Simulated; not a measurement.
## Collinear magnetic orders of Fe2As

Wanted: the moments of Fe2As and the energy of each order that was tried.

Calculated with an electronic-structure code; PBE; plane-wave spin-polarised DFT, collinear, default PAW files, self-consistent single point.

The database entry behind the starting cell is an old determination (1935), so it need not match the best structure at ambient conditions.

### 1. The starting structure

It takes space group P4/nmm (No. 129, tetragonal). Conventional cell: a = 3.627 Å, b = 3.627 Å, c = 5.973 Å, α = 90.00°, β = 90.00°, γ = 90.00°. Fe has 4 As at 2.41 Å and 8 Fe at 2.56 to 2.68 Å nearest. Nearest to Fe lie 5 As at 2.42 to 2.59 Å and 4 Fe at 2.68 Å. As has 9 Fe at 2.41 to 2.59 Å nearest. Farther neighbours are not listed.

### 2. Start 1: ferro ++++

The density is converged from the given moments; the state reached depends on that start.

All moments start parallel, the simplest order.

input.yaml reads:

```yaml
crystal:
  lattice:
    - [3.627, 0.0, 0.0]
    - [0.0, 3.627, 0.0]
    - [0.0, 0.0, 5.973]
  atoms:
    - { symbol: Fe, position: [0.0, 0.0, 0.0], spin: 2.8 }
    - { symbol: Fe, position: [0.5, 0.5, 0.0], spin: 2.8 }
    - { symbol: Fe, position: [0.0, 0.5, 0.33], spin: 2.8 }
    - { symbol: Fe, position: [0.5, 0.0, 0.67], spin: 2.8 }
    - { symbol: As, position: [0.0, 0.5, 0.735] }
    - { symbol: As, position: [0.5, 0.0, 0.265] }
magnetization:
  spin_polarized: true
kpoints:
  mp_grid: { grid: [12, 12, 8] }
hamiltonian:
  xc: pbe
scf:
  occupations: { method: fermi_dirac, width: 0.1 }
  lower_state_search: "off"
checkpoint:
  write: ground.run
  compress: false
  write_wavefunctions: false
  write_every: 100000
```

Launch:

```bash
$ dft run input.yaml --threads 4 --pin off --max-ram 8192MiB --backend cpu --events-out ev --progress --plain --runs-dir out
```

Numbers of over 12 decimals in the logs are rounded to 6 here.

Output:

```text
Engine: dft, aarch64-unknown-linux-gnu
Pseudopotentials: kind: paw
Pseudopotential: Fe, paw, valence charge 16, recommended cutoff 420 eV (normal), Fe.paw
Pseudopotential: As, paw, valence charge 15, recommended cutoff 420 eV (normal), As.paw
Functional definition: PBE
  parameter kappa = 0.804
  parameter beta = 0.066725
  exchange = pbe_x(kappa = kappa, mu = beta*pi^2/3)
  correlation = pbe_c(beta = beta)
Crystal: 6 atoms, lattice volume = 78.576 Å³
Basis set: ecut = 420 eV, 1523 PW (Γ)
Bands: 64, of which v1, the nominal top of the filled ones, is band 47 counted from 1 (46 counted from 0)
Symmetry: 16 space group operations
Space group: P4/nmm (ITA 129), of the structure as read, at distance tolerance 4.3e-5 Å
Magnetic group: BNS 129.411 (UNI 1071), of the structure as read, at distance tolerance 4.3e-5 Å
k-points: 140 of 1152
Non-local potential: Fe, projectors of the file, l = 0: 3, l = 1: 2, l = 2: 3, l = 3: 1
Non-local potential: As, projectors of the file, l = 0: 2, l = 1: 2, l = 2: 3, l = 3: 1
PAW form: soft (Blöchl's): semilocal exchange-correlation on the pseudo side does not see the compensation charge
PAW one-centre angular grid: Fe, 590 points (default); XC on 64 Gauss nodes
PAW one-centre angular grid: As, 590 points (default); XC on 64 Gauss nodes
Initial density: superposition of atomic densities (chi_scale 0.1, normalization cell)
Starting moments: Σ|m| = 11.2 μB on 4 of 6 sites
Initial wavefunctions: pseudopotential atomic-orbital guess
Functional: x = pbe(κ = 0.804, μ = 0.219515), c = pbe(β = 0.066725)
SCF iter   1: F=—  HF=-27635.250467 eV  |F-HF|=—  |Δ(HF+E_count)|=         —  Δρ=1.17e-1 (↑3.39e-2 ↓1.17e-1)  dr2=2.23e1  dr2_m=3.13e0  M=8.146 μB ∫|m|=8.714 μB  β_m=0.30  ethr=3.10e-3  ⟨swp⟩=5.2  Hψ=57754  notcnv=0  defer=111
preconditioner: auto → Kerker (q_TF=auto, 2.811 Å⁻¹)  [metal: Δε(μ)=0.000 eV  Ē_g=8.980 eV  σ=0.100 eV  W_gap=0.00  n_scr=36 (ndim 8)  ℏωp=27.1 eV  f_vac=0.000  D(μ)=6.51/eV (n_scr^D=66)]
spin=Collinear: Kerker preconditioning applied to the charge; magnetization (m = ρ↑ − ρ↓) channel mixes plain (no charge-response kernel on spin).
SCF iter   2: F=—  HF=-27636.296461 eV  |F-HF|=—  |Δ(HF+E_count)|=    1.05e0  Δρ=1.52e-1 (↑1.07e-1 ↓1.52e-1)  dr2=4.30e1  dr2_m=2.89e0  M=7.073 μB ∫|m|=7.649 μB  β_m=0.30  ethr=3.10e-3  ⟨swp⟩=3.0  Hψ=33296  notcnv=0  defer=1184
SCF iter   3: F=—  HF=-27634.967926 eV  |F-HF|=—  |Δ(HF+E_count)|=    1.33e0  Δρ=7.19e-2 (↑2.99e-2 ↓7.19e-2)  dr2=9.78e0  dr2_m=1.28e0  M=7.709 μB ∫|m|=8.365 μB  β_m=0.30  ethr=3.10e-3  ⟨swp⟩=3.0  Hψ=27617  notcnv=0  defer=1196
SCF iter   4: F=—  HF=-27634.627434 eV  |F-HF|=—  |Δ(HF+E_count)|=   3.40e-1  Δρ=3.15e-2 (↑2.50e-2 ↓3.15e-2)  dr2=1.75e0  dr2_m=4.69e-1  M=7.608 μB ∫|m|=8.279 μB  β_m=0.30  ethr=3.10e-3  ⟨swp⟩=2.0  Hψ=22616  notcnv=0  defer=1138
SCF iter   5: F=—  HF=-27634.508833 eV  |F-HF|=—  |Δ(HF+E_count)|=   1.19e-1  Δρ=1.93e-2 (↑1.93e-2 ↓1.62e-2)  dr2=3.89e-1  dr2_m=1.51e-1  M=7.519 μB ∫|m|=8.185 μB  β_m=0.30  ethr=1.86e-3  ⟨swp⟩=2.3  Hψ=23456  notcnv=0  defer=1106
SCF iter   6: F=—  HF=-27634.520827 eV  |F-HF|=—  |Δ(HF+E_count)|=   1.20e-2  Δρ=1.88e-2 (↑1.20e-2 ↓1.88e-2)  dr2=1.26e-1  dr2_m=1.61e-1  M=7.467 μB ∫|m|=8.164 μB  β_m=0.30  ethr=4.13e-4  ⟨swp⟩=1.9  Hψ=20867  notcnv=0  defer=1058
SCF iter   7: F=—  HF=-27634.535086 eV  |F-HF|=—  |Δ(HF+E_count)|=   1.43e-2  Δρ=1.38e-2 (↑1.38e-2 ↓1.16e-2)  dr2=6.27e-3  dr2_m=1.15e-1  M=7.332 μB ∫|m|=8.046 μB  β_m=0.30  ethr=1.34e-4  ⟨swp⟩=2.0  Hψ=19886  notcnv=0  defer=1056
SCF iter   8: F=—  HF=-27634.551073 eV  |F-HF|=—  |Δ(HF+E_count)|=   1.60e-2  Δρ=1.59e-2 (↑1.00e-2 ↓1.59e-2)  dr2=7.04e-2  dr2_m=1.15e-1  M=7.264 μB ∫|m|=7.994 μB  β_m=0.30  ethr=6.67e-6  ⟨swp⟩=2.1  Hψ=26448  notcnv=0  defer=1056
Mixer restart at iter 8: flushing history
spin-set hold released at iteration 8 (site moments contracting): the magnetisation degrees of freedom join the quasi-Newton model from the next iteration; the mixer history was flushed
SCF iter   9: F=—  HF=-27634.571075 eV  |F-HF|=—  |Δ(HF+E_count)|=   2.00e-2  Δρ=1.58e-2 (↑1.58e-2 ↓1.09e-2)  dr2=3.15e-1  dr2_m=7.37e-2  M=7.119 μB ∫|m|=7.851 μB  β_m=0.38  ethr=6.67e-6  ⟨swp⟩=2.0  Hψ=30666  notcnv=0  defer=1051
[...]
SCF iter  15: F=—  HF=-27634.610972 eV  |F-HF|=—  |Δ(HF+E_count)|=   2.55e-3  Δρ=7.94e-3 (↑1.02e-3 ↓7.94e-3)  dr2=7.98e-2  dr2_m=1.14e-2  M=6.661 μB ∫|m|=7.336 μB  β_m=0.77  ethr=1.36e-6  ⟨swp⟩=2.0  Hψ=30838  notcnv=0  defer=1049  recentre
SCF iter  16: F=—  HF=-27634.609456 eV  |F-HF|=—  |Δ(HF+E_count)|=   1.52e-3  Δρ=5.15e-3 (↑4.72e-3 ↓5.15e-3)  dr2=5.83e-2  dr2_m=7.57e-3  M=6.572 μB ∫|m|=7.207 μB  β_m=0.89  ethr=1.36e-6  ⟨swp⟩=2.1  Hψ=30686  notcnv=0  defer=1049
SCF iter  17: F=—  HF=-27634.610098 eV  |F-HF|=—  |Δ(HF+E_count)|=   6.42e-4  Δρ=1.42e-3 (↑5.09e-4 ↓1.42e-3)  dr2=3.47e-3  dr2_m=2.45e-4  M=6.667 μB ∫|m|=7.326 μB  β_m=0.82  ethr=1.36e-6  ⟨swp⟩=2.0  Hψ=28440  notcnv=0  defer=1051
SCF iter  18: F=—  HF=-27634.609991 eV  |F-HF|=—  |Δ(HF+E_count)|=   1.07e-4  Δρ=2.61e-4 (↑1.67e-4 ↓2.61e-4)  dr2=7.96e-5  dr2_m=1.64e-5  M=6.660 μB ∫|m|=7.318 μB  β_m=0.79  ethr=1.36e-6  ⟨swp⟩=2.0  Hψ=20273  notcnv=0  defer=1051
SCF iter  19: F=—  HF=-27634.609988 eV  |F-HF|=—  |Δ(HF+E_count)|=   2.98e-6  Δρ=1.33e-4 (↑4.32e-5 ↓1.33e-4)  dr2=1.61e-5  dr2_m=3.03e-6  M=6.655 μB ∫|m|=7.312 μB  β_m=0.89  ethr=8.47e-8  ⟨swp⟩=2.0  Hψ=22156  notcnv=0  defer=1051
SCF iter  20: F=—  HF=-27634.609991 eV  |F-HF|=—  |Δ(HF+E_count)|=   2.24e-6  Δρ=1.45e-4 (↑8.23e-5 ↓1.45e-4)  dr2=4.90e-5  dr2_m=1.78e-6  M=6.656 μB ∫|m|=7.314 μB  β_m=0.70  ethr=1.71e-8  ⟨swp⟩=2.0  Hψ=21011  notcnv=0  defer=1051  recentre
SCF iter  21: F=—  HF=-27634.609989 eV  |F-HF|=—  |Δ(HF+E_count)|=   1.60e-6  Δρ=8.05e-5 (↑3.12e-5 ↓8.05e-5)  dr2=1.36e-5  dr2_m=6.42e-7  M=6.656 μB ∫|m|=7.314 μB  β_m=0.64  ethr=1.71e-8  ⟨swp⟩=2.0  Hψ=19641  notcnv=0  defer=1051
SCF iter  22: F=—  HF=-27634.609989 eV  |F-HF|=—  |Δ(HF+E_count)|=   2.80e-8  Δρ=6.97e-5 (↑2.60e-5 ↓6.97e-5)  dr2=1.01e-5  dr2_m=4.23e-7  M=6.657 μB ∫|m|=7.315 μB  β_m=0.51  ethr=1.45e-8  ⟨swp⟩=1.0  Hψ=16864  notcnv=0  defer=1051
SCF iter  23: F=—  HF=-27634.609989 eV  |F-HF|=—  |Δ(HF+E_count)|=   2.05e-7  Δρ=1.59e-5 (↑6.55e-6 ↓1.59e-5)  dr2=5.70e-7  dr2_m=2.34e-8  M=6.657 μB ∫|m|=7.315 μB  β_m=0.55  ethr=1.08e-8  ⟨swp⟩=1.0  Hψ=16860  notcnv=0  defer=1051
SCF iter  24: F=-27634.609989 eV  HF=-27634.609989 eV  |F-HF|=5.02e-10  |Δ(HF+E_count)|=   9.85e-9  Δρ=1.37e-6 (↑9.28e-7 ↓1.37e-6)  dr2=2.25e-9  dr2_m=4.34e-10  M=6.657 μB ∫|m|=7.315 μB  ethr=1.06e-10  ⟨swp⟩=1.2  Hψ=36151  notcnv=0
SCF 1 converged in 24 iterations: F = -27634.609989 eV  dr2 = 2.25e-9
  greatest PAW one-centre occupation: 1.003 electrons in one spin orbital (limit 2), on the Fe atom at site 3 (counted from 0), in its partial waves of l = 1
SCF converged after 24 iterations
Magnetization: 6.6569 μB (50.3284 up, 43.6716 down)
Absolute magnetization: 7.3153 μB (∫|ρ↑−ρ↓|, with the PAW one-centre terms)
Spin contamination: 0.1746 ħ² per cell (⟨S²⟩ above its minimum at these occupations)
Per-site moments (μB) at R_I (Å): [(1.086229, 0.992933), (1.086229, 0.992933), (2.318268, 0.9978643125), (2.318268, 0.997864), (-0.053817, 0.992933), (-0.053817, 0.992933)]
Free energy (F): -27634.609989 eV
Harris-Foulkes:  -27634.609989 eV  (|F-HF|=5.02e-10)
Internal energy: -27634.392854 eV  (E = F + TS)
E sigma→0 (E₀):  -27634.501421 eV
Entropy (-TS):   -0.217135 eV (-36.189 meV/atom)
Fermi energy:    17.313709 eV
--- Per-component energies (eV) ---
  E_band       = -1217.968832
  E_kinetic    = 1617.409056
  E_local      = -11885.433729  (includes V_loc(G=0)·N_el)
  E_nonlocal   = -456.722264
  E_hartree    = 5509.608056
  E_xc         = -630.648598
  E_vxc        = -767.100081  (∫ρ·V_xc dr)
  E_paw        = -9144.043658  (= ΣΔE_a)
  E_vpaw       = -745.342758  (= ΣTr[D̂ρ^β])
  E_aug_tail   = 0.003530  (compensation charges beyond the density's cutoff)
  E_ewald      = -12644.565247
  E_smearing   = -0.217135  (= −TS)
  E_closure    = -0.000000  (closes the sum)
  Σ components = -27634.609989   (vs F -27634.609989, Δ=0.00e0)
```

It took 46 s on 4 threads of Arm Neoverse V1, shared host; peak memory 1.1 GiB; 3 min of CPU time.

In the SCF lines HF is the Harris–Foulkes energy and dr2 the Hartree energy of the density residual, in eV; the loop may stop once dr2 is under the threshold and the program's other checks hold. Hψ counts applications of the Hamiltonian.

Site moment by atom:

| atom | site moment (μB) |
| --- | --- |
| Fe1 | 1.09 |
| Fe2 | 1.09 |
| Fe3 | 2.32 |
| Fe4 | 2.32 |
| As5 | -0.05 |
| As6 | -0.05 |

The run ends ferromagnetic, with moments up to 2.32 μB.

### 3. Run 2 (antiferro q=(0,1/2,0) +−+−+−−+)

Wavevectors q are in fractions of the reciprocal vectors of the first cell as typed.

Opposed moments come next; the k mesh has the same density, so that energies compare.

This order needs a doubled cell of 12 atoms.

input.yaml, the sections that differ from step 2:

```yaml
crystal:
  lattice:
    - [3.627, 0.0, 0.0]
    - [0.0, 7.254, 0.0]
    - [0.0, 0.0, 5.973]
  atoms:
    - { symbol: Fe, position: [0.0, 0.0, 0.0], spin: 2.8 }
    - { symbol: Fe, position: [0.0, 0.5, 0.0], spin: -2.8 }
    - { symbol: Fe, position: [0.5, 0.25, 0.0], spin: 2.8 }
    - { symbol: Fe, position: [0.5, 0.75, 0.0], spin: -2.8 }
    - { symbol: Fe, position: [0.0, 0.25, 0.33], spin: 2.8 }
    - { symbol: Fe, position: [0.0, 0.75, 0.33], spin: -2.8 }
    - { symbol: Fe, position: [0.5, 0.0, 0.67], spin: -2.8 }
    - { symbol: Fe, position: [0.5, 0.5, 0.67], spin: 2.8 }
    - { symbol: As, position: [0.0, 0.25, 0.735] }
    - { symbol: As, position: [0.0, 0.75, 0.735] }
    - { symbol: As, position: [0.5, 0.0, 0.265] }
    - { symbol: As, position: [0.5, 0.5, 0.265] }
kpoints:
  mp_grid: { grid: [12, 6, 8] }
# magnetization, hamiltonian, scf, checkpoint: as in step 2
```

Output:

```text
[...]
Crystal: 12 atoms, lattice volume = 157.151 Å³
Basis set: ecut = 420 eV, 3051 PW (Γ)
Bands: 127, of which v1, the nominal top of the filled ones, is band 94 counted from 1 (93 counted from 0)
Symmetry: 2 space group operations
[...]
k-points: 182 of 576 (time reversal used)
[...]
Starting moments: Σ|m| = 22.4 μB on 8 of 12 sites
Starting magnetic order: antiferromagnet; a translation exchanges its spin sublattices: spin-degenerate at every k-point
[...]
SCF iter   1: F=—  HF=-55270.389302 eV  |F-HF|=—  |Δ(HF+E_count)|=         —  Δρ=8.40e-2 (↑8.40e-2 ↓8.40e-2)  dr2=4.17e1  dr2_m=6.18e0  M=0.000 μB ∫|m|=17.582 μB  β_m=0.30  ethr=3.10e-3  ⟨swp⟩=5.0  Hψ=73894  notcnv=0  defer=839
[...]
SCF iter  32: F=-55268.838646 eV  HF=-55268.838646 eV  |F-HF|=6.45e-8  |Δ(HF+E_count)|=   2.95e-9  Δρ=3.28e-6 (↑3.28e-6 ↓3.28e-6)  dr2=6.61e-8  dr2_m=2.34e-9  M=0.000 μB ∫|m|=15.806 μB  ethr=5.32e-11  ⟨swp⟩=1.4  Hψ=44925  notcnv=0
SCF 1 converged in 32 iterations: F = -55268.838646 eV  dr2 = 6.61e-8
[...]
SCF converged after 32 iterations
Magnetization: 0.0000 μB (94.0000 up, 94.0000 down)
Absolute magnetization: 15.8144 μB (∫|ρ↑−ρ↓|, with the PAW one-centre terms)
[...]
Per-site moments (μB) at R_I (Å): [(1.215207, 0.992933), (-1.215207, 0.992933), (1.524537, 0.992933), (-1.524537, 0.992933), (2.361822, 0.9978643125), (-2.361822, 0.9978643125), (-2.278013, 0.997864), (2.278013, 0.997864), (-0.024607, 0.992933), (0.024607, 0.992933), (-0.0043019, 0.992933), (0.0043019, 0.992933)]
Free energy (F): -55268.838646 eV
[...]
Internal energy: -55268.381547 eV  (E = F + TS)
E sigma→0 (E₀):  -55268.610096 eV
Entropy (-TS):   -0.457099 eV (-38.092 meV/atom)
Fermi energy:    17.320570 eV
[...]
```

Wall time 4.9 min (4 threads); peak memory 3.6 GiB; 19 min of CPU time.

Site moment by atom:

| atom | site moment (μB) |
| --- | --- |
| Fe1 | 1.22 |
| Fe2 | -1.22 |
| Fe3 | 1.52 |
| Fe4 | -1.52 |
| Fe5 | 2.36 |
| Fe6 | -2.36 |
| Fe7 | -2.28 |
| Fe8 | 2.28 |
| As9 | -0.02 |
| As10 | 0.02 |
| As11 | 0.00 |
| As12 | 0.00 |

The run ends antiferromagnetic, with moments up to 2.36 μB, 31.8 meV an atom above the first run in free energy.

### 4. Run 3 (antiferro q=(0,1/2,0) +−+−+−+−)

A self-consistent run from these starting moments shows which magnetic state they lead to.

This order needs a doubled cell of 12 atoms.

Edit input.yaml of step 3 so:

```diff
@@ -12,4 +12,4 @@
     - { symbol: Fe, position: [0.0, 0.75, 0.33], spin: -2.8 }
-    - { symbol: Fe, position: [0.5, 0.0, 0.67], spin: -2.8 }
-    - { symbol: Fe, position: [0.5, 0.5, 0.67], spin: 2.8 }
+    - { symbol: Fe, position: [0.5, 0.0, 0.67], spin: 2.8 }
+    - { symbol: Fe, position: [0.5, 0.5, 0.67], spin: -2.8 }
     - { symbol: As, position: [0.0, 0.25, 0.735] }
```

Output:

```text
[...]
Crystal: 12 atoms, lattice volume = 157.151 Å³
Basis set: ecut = 420 eV, 3051 PW (Γ)
Bands: 127, of which v1, the nominal top of the filled ones, is band 94 counted from 1 (93 counted from 0)
Symmetry: 4 space group operations
[...]
k-points: 182 of 576
[...]
Starting moments: Σ|m| = 22.4 μB on 8 of 12 sites
[...]
Free energy (F): -55268.782778 eV
[...]
Internal energy: -55268.279165 eV  (E = F + TS)
E sigma→0 (E₀):  -55268.530972 eV
Entropy (-TS):   -0.503613 eV (-41.968 meV/atom)
Fermi energy:    17.293949 eV
[...]
[key lines of the parts left out:]
SCF converged after 23 iterations
Magnetization: 0.0000 μB (94.0000 up, 94.0000 down)
```

Elapsed: 2.2 min, on 4 threads; peak memory 3.7 GiB.

Site moment by atom:

| atom | site moment (μB) |
| --- | --- |
| Fe1 | 1.37 |
| Fe2 | -1.37 |
| Fe3 | 1.37 |
| Fe4 | -1.37 |
| Fe5 | 2.29 |
| Fe6 | -2.29 |
| Fe7 | 2.29 |
| Fe8 | -2.29 |
| As9 | -0.02 |
| As10 | 0.02 |
| As11 | -0.02 |
| As12 | 0.02 |

The run ends antiferromagnetic, with moments up to 2.29 μB, 36.4 meV an atom above the first run in free energy.

### 5. Order 4, typed as antiferro q=(0,1/2,0) +−+−−+−+

This order needs a doubled cell of 12 atoms.

input.yaml, the sections that differ from step 4:

```yaml
crystal:
  lattice:
    - [3.627, 0.0, 0.0]
    - [0.0, 7.254, 0.0]
    - [0.0, 0.0, 5.973]
  atoms:
    - { symbol: Fe, position: [0.0, 0.0, 0.0], spin: 2.8 }
    - { symbol: Fe, position: [0.0, 0.5, 0.0], spin: -2.8 }
    - { symbol: Fe, position: [0.5, 0.25, 0.0], spin: 2.8 }
    - { symbol: Fe, position: [0.5, 0.75, 0.0], spin: -2.8 }
    - { symbol: Fe, position: [0.0, 0.25, 0.33], spin: -2.8 }
    - { symbol: Fe, position: [0.0, 0.75, 0.33], spin: 2.8 }
    - { symbol: Fe, position: [0.5, 0.0, 0.67], spin: -2.8 }
    - { symbol: Fe, position: [0.5, 0.5, 0.67], spin: 2.8 }
    - { symbol: As, position: [0.0, 0.25, 0.735] }
    - { symbol: As, position: [0.0, 0.75, 0.735] }
    - { symbol: As, position: [0.5, 0.0, 0.265] }
    - { symbol: As, position: [0.5, 0.5, 0.265] }
# magnetization, kpoints, hamiltonian, scf, checkpoint: as in step 4
```

Output:

```text
[...]
Crystal: 12 atoms, lattice volume = 157.151 Å³
Basis set: ecut = 420 eV, 3051 PW (Γ)
Bands: 127, of which v1, the nominal top of the filled ones, is band 94 counted from 1 (93 counted from 0)
Symmetry: 4 space group operations
[...]
k-points: 182 of 576
[...]
Starting moments: Σ|m| = 22.4 μB on 8 of 12 sites
[...]
Free energy (F): -55268.671353 eV
[...]
Internal energy: -55268.126972 eV  (E = F + TS)
E sigma→0 (E₀):  -55268.399162 eV
Entropy (-TS):   -0.544381 eV (-45.365 meV/atom)
Fermi energy:    17.306337 eV
[...]
[key lines of the parts left out:]
SCF converged after 23 iterations
Magnetization: 0.0000 μB (94.0000 up, 94.0000 down)
```

It took 2 min on 4 threads; peak memory 3.7 GiB; 8.1 min of CPU time.

The run ends antiferromagnetic, with moments up to 2.32 μB, 45.7 meV an atom above the first run in free energy.

(Continued in part 2 of 2.)

[Logs and program files are shortened in this print: banners, set-up blocks, solver, clock and traceback lines can be left out without a mark of their own.]

[Logs are printed without paths, hosts, clocks, repeated set-up lines and the standing remarks that a program may print on its own settings, such as how far it seeks lower states.]

[Hosts, paths, dates, database ids (printed as entryN), source tags and the programs' standing remarks are cut or masked in the printed files.]

[Where a cell is said to come from a database of computed structures, the database is the Materials Project.]
